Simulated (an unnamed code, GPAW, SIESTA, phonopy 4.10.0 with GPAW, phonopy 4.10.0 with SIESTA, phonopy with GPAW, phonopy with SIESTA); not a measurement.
## GaAs (F-43m): zone-centre modes from displaced atoms

Wanted: relaxed cell and Γ modes of GaAs (F-43m), from more than one program.

Calculated with GPAW 26.7.0; DFT LDA, scalar-relativistic, plane waves, GPAW PAW setups (first level).

This is a report of a sequence of runs, with most program output left out.

### 1. Starting point

The structure is cubic, space group F-43m (No. 216). The conventional cell has a = 5.654 Å, b = 5.654 Å, c = 5.654 Å, α = 90.00°, β = 90.00°, γ = 90.00°. Ga has 4 As at 2.45 Å nearest. As has 4 Ga at 2.45 Å nearest. Farther neighbours are not listed.

### 2. A first look

A cheap run with smearing and empty bands tells whether the crystal has a gap, which sets the smearing width and the k meshes later on.

This step: DFT LDA, scalar-relativistic, plane waves, PAW (unnamed code).

input.yaml reads:

```yaml
crystal:
  lattice:
    - [0.0, 2.82685, 2.82685]
    - [2.82685, 0.0, 2.82685]
    - [2.82685, 2.82685, 0.0]
  atoms:
    - { symbol: Ga, position: [0.0, 0.0, 0.0] }
    - { symbol: As, position: [0.25, 0.25, 0.25] }
kpoints:
  mp_grid: { grid: [6, 6, 6] }
hamiltonian:
  xc: lda
scf:
  occupations: { method: gaussian, width: 0.1 }
output:
  forces: true
  stress: true
  eigenvalues: true
```

The run is started by

```
$ dft run input.yaml --threads 4 --pin off --max-ram 9216MiB --backend cpu --events-out ev --progress --plain --runs-dir out
```

The job ended after 6.3 s (4 threads of Intel Xeon Platinum 8488C (Sapphire Rapids), shared host; peak memory 0.43 GiB).

Worked out from the results:

| Item | Value |
| --- | --- |
| pressure | -1.918 GPa |
| volume per atom | 22.59 Å³ |
| gap on the k-mesh | 0.2800 eV |

A gap of 0.28 eV on this mesh is too small to trust, so smearing is kept; the start stands at -1.9 GPa.

### 3. The level's own cell, GPAW LDA

A level has its own equilibrium cell, which is sought here; levels that aren't relaxed below take the first one's cell. Plane waves don't move with the atoms and converge with the cutoff; the PAW setups add fixed atomic parts.

This step: DFT LDA, scalar-relativistic, plane waves, GPAW PAW setups (GPAW 26.7.0).

relax.py reads:

```python
import os
import numpy as np
from ase.io import read, write
from gpaw import GPAW, PW, FermiDirac
from ase.constraints import FixSymmetry
from ase.optimize import BFGS
from ase.filters import FrechetCellFilter

def calculator(label):
    return GPAW(mode=PW(650), xc='LDA', kpts={'size': (10, 10, 10), 'gamma': True}, occupations=FermiDirac(0.01),
                convergence={'forces': 1e-4, 'density': 1e-7}, maxiter=200, txt=label + '.txt')

atoms = read('POSCAR')
atoms.set_constraint(FixSymmetry(atoms, symprec=1e-3))
atoms.calc = calculator('relax')
opt = BFGS(FrechetCellFilter(atoms), trajectory='relax.traj')
if not opt.run(fmax=0.002, steps=80):
    raise RuntimeError('relaxation not converged')
print('cell', atoms.cell.cellpar().round(4), 'volume per atom', round(atoms.get_volume() / len(atoms), 4))
```

POSCAR reads:

```
Ga As
 1.0000000000000000
     0.0000000000000000    2.8268499999999999    2.8268499999999999
     2.8268499999999999    0.0000000000000000    2.8268499999999999
     2.8268499999999999    2.8268499999999999    0.0000000000000000
 Ga  As 
   1   1
Direct
  0.0000000000000000  0.0000000000000000 -0.0000000000000000
  0.2500000000000000  0.2500000000000000  0.2499999999999999
```

The run is started by

```
$ mpirun -n 4 gpaw python relax.py
```

Hardware: 4 MPI ranks.

Relaxation path:

| step | energy less that of the first step (eV) | volume (Å³) |
| --- | --- | --- |
| 1 | 0.0000 | 45.18 |
| 2 | -0.0005 | 45.06 |
| 3 | -0.0014 | 44.66 |

| conventional cell, symmetrised | before | after | change |
| --- | --- | --- | --- |
| a (Å) | 5.654 | 5.632 | -0.4 % |
| b (Å) | 5.654 | 5.632 | -0.4 % |
| c (Å) | 5.654 | 5.632 | -0.4 % |
| volume (Å³/atom) | 22.59 | 22.33 | -1.2 % |

Final coordinates:

```xyz
2
Lattice="0.0000 2.8159 2.8159 2.8159 0.0000 2.8159 2.8159 2.8159 0.0000" Properties=species:S:1:pos:R:3 pbc="T T T"
Ga    0.0000    0.0000    0.0000
As    1.4079    1.4079    1.4079
```

Numbers from this step:

- volume per atom: 22.33 Å³

The cutoff is raised for this step, since the stress converges more slowly than the forces and a low one would shrink the cell.

### 4. Displaced cells, GPAW LDA (own cell)

At the zone centre all cells move alike, so single atoms of the unit cell are moved, by 0.02 Å along the few directions that symmetry leaves unlike.

forces.py reads:

```python
import os
import numpy as np
from ase.io import read, write
from gpaw import GPAW, PW, FermiDirac
from glob import glob
from ase.parallel import parprint, world

def calculator(label):
    return GPAW(mode=PW(600), xc='LDA', kpts={'size': (10, 10, 10), 'gamma': True}, occupations=FermiDirac(0.01),
                convergence={'forces': 1e-4, 'density': 1e-7}, maxiter=200, txt=label + '.txt')

forces = []
for name in sorted(glob('POSCAR-*')):
    atoms = read(name, format='vasp')
    atoms.calc = calculator(name.replace('POSCAR', 'disp'))
    forces.append(atoms.get_forces())
    parprint(name, 'energy', round(atoms.get_potential_energy(), 6), 'eV  largest force', round(float(abs(forces[-1]).max()), 5), 'eV/A', flush=True)
if world.rank == 0:
    np.save('forces.npy', np.array(forces))
```

POSCAR reads:

```
Ga As
 1.0000000000000000
     0.0000000000000000    2.8158882999999988    2.8158882999999997
     2.8158883000000001    0.0000000000000000    2.8158882999999997
     2.8158883000000001    2.8158882999999992    0.0000000000000000
 Ga  As 
   1   1
Direct
  0.0000000000000000  0.0000000000000000  0.0000000000000000
  0.2500000000000000  0.2500000000000000  0.2500000000000000
```

displace.py reads:

```python
import phonopy
from phonopy.interface.calculator import read_crystal_structure, write_supercells_with_displacements

cell, info = read_crystal_structure('POSCAR', interface_mode='vasp')
ph = phonopy.Phonopy(cell, supercell_matrix=[1, 1, 1], primitive_matrix='P')
ph.generate_displacements(distance=0.02)
write_supercells_with_displacements('vasp', ph.supercell, ph.supercells_with_displacements)
ph.save('phonopy_disp.yaml')
print(len(ph.supercells_with_displacements), 'displaced supercells of', len(ph.supercell), 'atoms')
```

The run is started by

```
$ python displace.py
$ mpirun -n 4 gpaw python forces.py
```

Hardware: 4 MPI ranks.

Numbers from this step:

- net force left over, by displaced cell: 0, 0 eV/Å

The largest force component is 0.14 eV/Å.

### 5. From forces to phonons, GPAW LDA (own cell)

Forces over shifts give the constants, symmetry fills in the rest, and the drift of the forces is removed so that the acoustic modes vanish at Γ.

phonons.py reads:

```python
import numpy as np
import phonopy

ph = phonopy.load('phonopy_disp.yaml', produce_fc=False, is_nac=False)
f = np.load('forces.npy')
ph.forces = f - f.mean(axis=1, keepdims=True)
ph.produce_force_constants()
ph.symmetrize_force_constants()
ph.run_qpoints([[0, 0, 0]])
print('THz', np.round(ph.qpoints.frequencies[0], 3))
ph.set_irreps([0, 0, 0], degeneracy_tolerance=0.05)
ph.show_irreps()
```

The run is started by

```
$ python phonons.py
```

Numbers from this step:

```
highest optical zone-centre mode (no LO-TO term) : 274.3 cm⁻¹
lowest optical zone-centre mode                  : 274.3 cm⁻¹
```

No LO-TO term; unit eigenvectors of the mass-weighted matrix. Modes at Γ, with each element's share of the kinetic energy:

| mode | frequency (cm⁻¹) | symmetry | Ga % | As % |
| --- | --- | --- | --- | --- |
| 1 | 0.0 | T2 | 48 | 52 |
| 2 | 0.0 | T2 | 48 | 52 |
| 3 | 0.0 | T2 | 48 | 52 |
| 4 | 274.3 | T2 | 52 | 48 |
| 5 | 274.3 | T2 | 52 | 48 |
| 6 | 274.3 | T2 | 52 | 48 |

Displacements in mode 4 (274.3 cm⁻¹), the largest set to 1:
```
Ga1  0.00  0.00  1.00
As2  0.00  0.00 -0.93
```

The lowest optical mode at Γ lies at 274 cm⁻¹.

### 6. Relaxing the cell, SIESTA LDA DZP

A level has its own equilibrium cell, which is sought here; levels that aren't relaxed below take the first one's cell. Strictly confined atomic orbitals (DZP) keep the basis small; forces then carry an error of the basis and a ripple from the real-space grid.

This step: DFT LDA, numerical atomic orbitals (DZP), PseudoDojo norm-conserving pseudopotentials converted to PSML (SIESTA 5.4.2).

relax.py reads:

```python
import os
import numpy as np
from ase.io import read, write
from ase.units import Rydberg
from ase.calculators.siesta import Siesta
from ase.calculators.siesta.parameters import Species
from ase.constraints import FixSymmetry
from ase.optimize import BFGS
from ase.filters import FrechetCellFilter

def calculator(label):
    return Siesta(label='siesta', directory=label, command='mpirun -n 4 siesta < PREFIX.fdf > PREFIX.out', xc='PW92', basis_set='DZP',
                  energy_shift=0.005 * Rydberg, mesh_cutoff=800 * Rydberg, spin='non-polarized', pseudo_path=os.path.abspath('pseudo'), symlink_pseudos=True,
                  species=[Species(symbol=e, basis_set='DZP', pseudopotential=e + '.psml') for e in ['Ga', 'As']],
                  fdf_arguments={'kgrid.MonkhorstPack': ['10 0 0 0.0', '0 10 0 0.0', '0 0 10 0.0'], 'SCF.DM.Tolerance': 1e-6, 'MaxSCFIterations': 200, 'SCF.MustConverge': True,
                                 'ElectronicTemperature': '0.01 eV', 'SCF.Mixer.Weight': 0.2, 'SCF.Mixer.History': 8, 'Diag.ParallelOverK': True,
                                 'Grid.CellSampling': ['0.5 0.5 0.0', '0.5 0.0 0.5', '0.0 0.5 0.5']})

atoms = read('POSCAR')
atoms.set_constraint(FixSymmetry(atoms, symprec=1e-3))
atoms.calc = calculator('relax')
opt = BFGS(FrechetCellFilter(atoms), trajectory='relax.traj')
if not opt.run(fmax=0.002, steps=80):
    raise RuntimeError('relaxation not converged')
print('cell', atoms.cell.cellpar().round(4), 'volume per atom', round(atoms.get_volume() / len(atoms), 4))
```

POSCAR is that of step 4.

The run is started by

```
$ python relax.py
```

Hardware: 4 MPI ranks.

Hardly anything moved in the relaxation; the energy changed by under 0.2 meV an atom.

Worked out from the results:

- volume per atom: 22.38 Å³

Its volume is 0.2 % above that of the first level.

### 7. Forces on displaced atoms, SIESTA LDA DZP (own cell)

forces.py reads:

```python
import os
import numpy as np
from ase.io import read, write
from ase.units import Rydberg
from ase.calculators.siesta import Siesta
from ase.calculators.siesta.parameters import Species
from glob import glob

def calculator(label):
    return Siesta(label='siesta', directory=label, command='mpirun -n 4 siesta < PREFIX.fdf > PREFIX.out', xc='PW92', basis_set='DZP',
                  energy_shift=0.005 * Rydberg, mesh_cutoff=800 * Rydberg, spin='non-polarized', pseudo_path=os.path.abspath('pseudo'), symlink_pseudos=True,
                  species=[Species(symbol=e, basis_set='DZP', pseudopotential=e + '.psml') for e in ['Ga', 'As']],
                  fdf_arguments={'kgrid.MonkhorstPack': ['10 0 0 0.0', '0 10 0 0.0', '0 0 10 0.0'], 'SCF.DM.Tolerance': 1e-6, 'MaxSCFIterations': 200, 'SCF.MustConverge': True,
                                 'ElectronicTemperature': '0.01 eV', 'SCF.Mixer.Weight': 0.2, 'SCF.Mixer.History': 8, 'Diag.ParallelOverK': True,
                                 'Grid.CellSampling': ['0.5 0.5 0.0', '0.5 0.0 0.5', '0.0 0.5 0.5']})

forces = []
for name in sorted(glob('POSCAR-*')):
    atoms = read(name, format='vasp')
    atoms.calc = calculator(name.replace('POSCAR', 'disp'))
    forces.append(atoms.get_forces())
    print(name, 'energy', round(atoms.get_potential_energy(), 6), 'eV  largest force', round(float(abs(forces[-1]).max()), 5), 'eV/A', flush=True)
np.save('forces.npy', np.array(forces))
```

POSCAR reads:

```
Ga As
 1.0000000000000000
     0.0000000000000000    2.8179585999999972    2.8179585999999994
     2.8179585999999994    0.0000000000000000    2.8179585999999990
     2.8179585999999994    2.8179585999999972    0.0000000000000000
 Ga  As 
   1   1
Direct
  0.0000000000000000  0.0000000000000000  0.0000000000000000
  0.2500000000000000  0.2499999999999999  0.2500000000000001
```

displace.py is that of step 4.

The run is started by

```
$ python displace.py
$ python forces.py
```

Numbers from this step:

```
net force left over, by displaced cell : 2.40e-4, 1.20e-4 eV/Å
```

The largest force component is 0.14 eV/Å.

### 8. Force constants by phonopy, SIESTA LDA DZP (own cell)

phonons.py is that of step 5.

The run is started by

```
$ python phonons.py
```

Numbers from this step:

- highest optical zone-centre mode (no LO-TO term): 273.9 cm⁻¹
- lowest optical zone-centre mode: 273.9 cm⁻¹

No LO-TO term; unit eigenvectors of the mass-weighted matrix. Modes at Γ, with each element's share of the kinetic energy:

```
mode  frequency (cm⁻¹)  symmetry  Ga %  As %
   1               0.0        T2    48    52
   2               0.0        T2    48    52
   3               0.0        T2    48    52
   4             273.9        T2    52    48
   5             273.9        T2    52    48
   6             273.9        T2    52    48
```

The highest optical mode goes from 274.3 cm⁻¹ in the first level to 273.9 cm⁻¹, in a cell 0.2 % larger.

### 9. Side by side: GPAW LDA 600 (own cell) and SIESTA LDA DZP (own cell)

Modes are matched by rank at each shared wavevector, so modes of unlike symmetry can be paired where their order differs.

Numbers from this step:

```
root-mean-square difference : 0.39 cm⁻¹
largest difference          : 0.39 cm⁻¹
```

Mode numbers are those of the first run; the acoustic modes at Γ are left out. Frequencies side by side, by row:

| q (reciprocal lattice) | mode | GPAW LDA 600 (own cell) (cm⁻¹) | SIESTA LDA DZP (own cell) (cm⁻¹) |
| --- | --- | --- | --- |
| 0 0 0 | 4 | 274.3 | 273.9 |
| 0 0 0 | 5 | 274.3 | 273.9 |
| 0 0 0 | 6 | 274.3 | 273.9 |

The largest difference on the solved modes is 0.39 cm⁻¹, 0.14 % of the first level's highest frequency.

### 10. All levels side by side

Results are set side by side.

Optical modes at the zone centre, no LO-TO term. Levels:

| level | volume (Å³/atom) | highest (cm⁻¹) | median (cm⁻¹) | lowest optical (cm⁻¹) | imaginary modes |
| --- | --- | --- | --- | --- | --- |
| GPAW LDA 600 (own cell) | 22.33 | 274.3 | 274.3 | 274.3 | 0 |
| SIESTA LDA DZP (own cell) | 22.38 | 273.9 | 273.9 | 273.9 | 0 |

The highest mode spans 273.9 to 274.3 cm⁻¹ over the rows.

### 11. Outcome

```yaml
space_group_after_relaxation: F-43m
highest_and_lowest_optical_mode_gpaw_lda_600_own_cell: 274 and 274 cm⁻¹
highest_and_lowest_optical_mode_siesta_lda_dzp_own_cell: 274 and 274 cm⁻¹
highest_optical_zone_centre_mode_no_lo_to_term_first_level: 274.3 cm⁻¹
```

**Reading.** With GPAW LDA the optical modes of GaAs at the zone centre lie at 274 cm⁻¹, so it is stable at Γ. Without the LO-TO term the highest polar mode is the transverse one. Each in its own relaxed cell, SIESTA LDA DZP misses GPAW LDA 600 by 0.14 % of its highest frequency (root mean square). Where modes are paired by rank, a crossing of modes can hide larger changes than these shares show. No row of the table has an imaginary mode at the zone centre; other wavevectors were not solved. No LO-TO term was added to the displaced-cell results, so polar modes near Γ lack their splitting. These are harmonic frequencies at zero temperature: anharmonic shifts and linewidths and thermal expansion are left out.

[Host names and launcher messages were left out of these logs when they were recorded.]

[Logs are printed without paths, hosts, clocks, repeated set-up lines and the standing remarks that a program may print on its own settings, such as how far it seeks lower states.]

[Hosts, paths, dates, database ids (printed as entryN), source tags and the programs' standing remarks are cut or masked in the printed files.]
